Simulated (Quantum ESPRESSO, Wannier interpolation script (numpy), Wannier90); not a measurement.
# Te2Pt: Hall response under strain, part 2 of 2

Aim: follow the Hall conductivities of Te2Pt as the cell is strained.

Quantum ESPRESSO and Wannier90; PBE, plane waves, spinors with spin–orbit coupling; Wannier interpolation.

So far. Step 2 (The state with spin–orbit coupling, Quantum ESPRESSO): The run, held to time reversal, converged; its Fermi energy lies at 14.51 eV on this program's zero. Step 7 (SCF on spinors, Quantum ESPRESSO): The run, held to time reversal, converged; its Fermi energy lies at 14.49 eV on this program's zero.

The database entry behind the starting cell differs from later determinations by our own check (about 0.4 % short, ideal inner coordinate), so it need not match the best structure at ambient conditions.

### 8. Wannier90

Level of this step: PBE plane-wave DFT on spinors with spin-orbit coupling, PseudoDojo norm-conserving fully relativistic potentials; Wannier functions (Wannier90).

Wannier90 is run for this member, with no localisation steps.

Input file w.win:

```
num_wann = 28
num_bands = 44
exclude_bands = 1-28
dis_win_max = 24.26
dis_froz_max = 17.49
dis_num_iter = 100
dis_conv_tol = 1e-7
dis_mix_ratio = 0.8
num_iter = 0
conv_tol = 1e-6
conv_window = 4
num_print_cycles = 50
guiding_centres = true
spinors = true
spn_formatted = true
write_u_matrices = true
begin projections
f=0.333333,0.666667,0.250000:s;p
f=0.666667,0.333333,0.750000:s;p
f=0.000000,0.000000,0.000000:s;d
end projections
begin unit_cell_cart
ang
 4.09268911 0.00000000 0.00000000
 -2.04634456 3.54437274 0.00000000
 0.00000000 0.00000000 4.99296000
end unit_cell_cart
begin atoms_frac
Te 0.33333333 0.66666667 0.25000000
Te 0.66666667 0.33333333 0.75000000
Pt 0.00000000 0.00000000 0.00000000
end atoms_frac
mp_grid = 4 4 3
begin kpoints
 0.0000000000 0.0000000000 0.0000000000
 0.0000000000 0.0000000000 0.3333333333
 0.0000000000 0.0000000000 0.6666666667
 ... (the rest of the uniform mesh)
end kpoints
```

The run is started by

```sh
$ OMP_NUM_THREADS=1 mpirun -n 8 wannier90.x w > wannier90.out
```

What it wrote:

```text
[excerpt: banners, tables of k-points and intermediate centres left out]
                                    SYSTEM
                                    ------
                              Lattice Vectors (Ang)
                    a_1     4.092689   0.000000   0.000000
                    a_2    -2.046345   3.544373   0.000000
                    a_3     0.000000   0.000000   4.992960
                   Unit Cell Volume:      72.42796  (Ang^3)
                        Reciprocal-Space Vectors (Ang^-1)
                    b_1     1.535222   0.886361  -0.000000
[...]
 All done: wannier90 exiting
```

This step gave:

```yaml
gauge_invariant_spread: 40.45 Å²
diagonal_spread: 2.557 Å²
off_diagonal_spread: 18.50 Å²
total_spread: 61.51 Å²
```

Interpolated by postw90 (geninterp) along a path through the zone, the model misses the run's bands near the Fermi energy by 86 meV r.m.s. (338 meV at most).

### 9. Sums over the zone

The same sums are made on Wannier90's model.

Input file berry.in:

```
seed = w
model = wannier90
reduce_mesh = true
fermi_energy = 14.49470
temperature = 300
threads = 8
electrons = 22
meshes = 28 28 21  60 60 45  88 88 66
outer_window = -0.1 24.26
frozen_window = -0.1 17.49
broadening = 0.2
```

The run is started by

```sh
$ python berry.py berry.in
```

What it wrote:

```text
Wannier interpolation of Berry-phase quantities

 bands 44, functions 28, k-points 48 (4 4 3), neighbours 8
 states in the outer window: 36 to 42; frozen: 26 to 28
 subspace: Omega_I = 40.4526 A^2 [...]; least singular value of the projections 1.49e-10; [...]; share on the trial orbitals 0.9573
 total spread 61.5122 A^2
   n      centre (A)                     spread (A^2)
   1   -0.0004    2.3631    1.2329     1.6751
   2   -0.0004    2.3628    1.2331     1.6745
   3   -0.0007    2.3631    1.1984     2.7555
   4   -0.0007    2.3628    1.1989     2.7556
   5   -0.0003    2.3459    1.2331     2.7445
   6   -0.0003    2.3459    1.2331     2.7445
[...]
sums are averaged over 24 operations of the point group (12 with time reversal)
 Fermi level of the model for 22 electrons at 300 K: 14.5361 eV (+41 meV from the typed one)
 model ready after 2 s

 anomalous Hall conductivity at the Fermi level (S/cm)
   mesh            T = 0: yz          zx          xy    |  T: yz          zx          xy       seconds   points summed
   28   28   21          0.0         0.0         0.0  |         0.0         0.0         0.0       3.2     16464
   60   60   45          0.0         0.0         0.0  |         0.0         0.0         0.0       3.3     16752
   88   88   66          0.0         0.0         0.0  |         0.0         0.0         0.0       9.1     49152
 mesh 28 28 21: spin Hall z:xy x:yz y:zx      43.5      39.9      53.1; orbital    -831.5    -456.7     701.4; Nernst   0.000   0.000   0.000
 mesh 60 60 45: spin Hall z:xy x:yz y:zx      79.2       1.8      47.8; orbital    -820.6    -459.3     710.7; Nernst   0.000   0.000   0.000
 mesh 88 88 66: spin Hall z:xy x:yz y:zx      80.8       4.4      47.6; orbital    -821.7    -460.7     710.3; Nernst   0.000   0.000   0.000
 largest part removed by the averaging on the shifted mesh 28 28 21 (noise of model and mesh): ahc 0, shc 50, ohc 30

 at the Fermi level, T = 300 K: states below 22.000, density of states 1.279 /eV a cell
[...]
plasma energies xx yy zz (eV):    4.999    4.999    4.330
[...]
spin Hall conductivity ((hbar/e) S/cm); rows current, columns field
   x       -20.2        0.0        0.0
             0.0       20.2        4.4
             0.0      -47.6        0.0
   y         0.0       20.2       -4.4
            20.2        0.0        0.0
            47.6        0.0        0.0
   z         0.0       80.8        0.0
           -80.8        0.0        0.0
             0.0        0.0        0.0
 orbital (atom-centred) Hall conductivity ((hbar/e) S/cm); rows current, columns field
   x       -94.4        0.0        0.0
             0.0       94.4     -460.7
             0.0     -710.3        0.0
   y         0.0       94.4      460.7
            94.4        0.0        0.0
           710.3        0.0        0.0
   z         0.0     -821.7        0.0
           821.7        0.0        0.0
             0.0        0.0        0.0
[...]
done after 18 s
```

It took 18 s on 8 threads; peak memory 0.24 GiB.

The model misses the run's bands near the Fermi energy by more than 50 meV r.m.s. or 400 meV, so its sums are not taken as properties.

Read from the output:

- least singular value of the projections: 1.49e-10
- miss along the path near the Fermi energy, r.m.s.: 0.086 eV
- miss along the path near the Fermi energy, largest: 0.3377 eV

### 10. What came out

```
comparison : none obtained
```

What this shows: Fewer than two runs gave values that stand (unstrained: the model missed its limits, axial strain -0.040: the model missed its limits, axial strain -0.020: the model missed its limits, axial strain +0.010: the model missed its limits and axial strain +0.030: the model missed its limits), so the series gives no comparison.

[Logs and program files are shortened in this print: banners, set-up blocks, solver, clock and traceback lines can be left out without a mark of their own.]

[Logs are printed without paths, hosts, clocks, repeated set-up lines and the standing remarks that a program may print on its own settings, such as how far it seeks lower states.]

[Hosts, paths, dates, database ids (printed as entryN), source tags and the programs' standing remarks are cut or masked in the printed files.]

[Where a cell is said to come from a database of computed structures, the database is the Materials Project.]

[Lattice constants of own cells that a recipe calls measured were typed without a cited source.]

[This study's Quantum ESPRESSO runs used version 7.5.]
